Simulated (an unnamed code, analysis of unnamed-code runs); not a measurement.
Entries from a set of simulations; values are calculated unless marked as measured.

### A hop of Rb in RbMgF3 (Pm-3m), charge −1

The cell holds 39 atoms: 7 Rb, 8 Mg and 24 F. Cell: a = 8.120 Å, b = 8.120 Å, c = 8.120 Å, α = 90.0°, β = 90.0°, γ = 90.0°. It derives from RbMgF3 (space group Pm-3m). Nearest the centre at fractional (0.500, 0.750, 0.500): Rb26 at 2.03 Å, F39 at 2.06 Å, F37 at 2.06 Å, F33 at 2.06 Å, F20 at 2.06 Å, Mg36 at 2.83 Å, Mg32 at 2.83 Å, Mg17 at 2.83 Å. The cell carries charge −1.

* method: plane-wave PAW DFT, r2SCAN; relaxation of all atoms of a defect supercell at fixed charge in a uniform background (and 2 further levels or steps)
* program: unnamed code
* settings of one run: cutoff 500 eV, 1×1×1 k-mesh, hop length ideal 4.06003 Å
* cost: 5 runs, 10 min in all on 4 threads of Arm Neoverse V1, shared host (the runs of this entry)
* notes: The cell carries charge −1 in a uniform background. One k-point samples the zone, so gaps and level spacings can miss the band edges.
* barrier forward: 3.11 eV
* barrier backward: 3.11 eV
* end less start: 0.00 eV
* hop length: 4.05 Å
* band iterations, as the log counts them: 6

The top of the band lies 3.11 eV above the start and 3.11 eV above the end, which are alike in energy and neighbours. With an assumed prefactor of 1e13 per second it gives one hop a second along this one path at about 1200 K; whether such hops link up through the crystal wasn't checked.

[Hosts, paths, dates, database ids (printed as entryN), source tags and the programs' standing remarks are cut or masked in the printed files.]
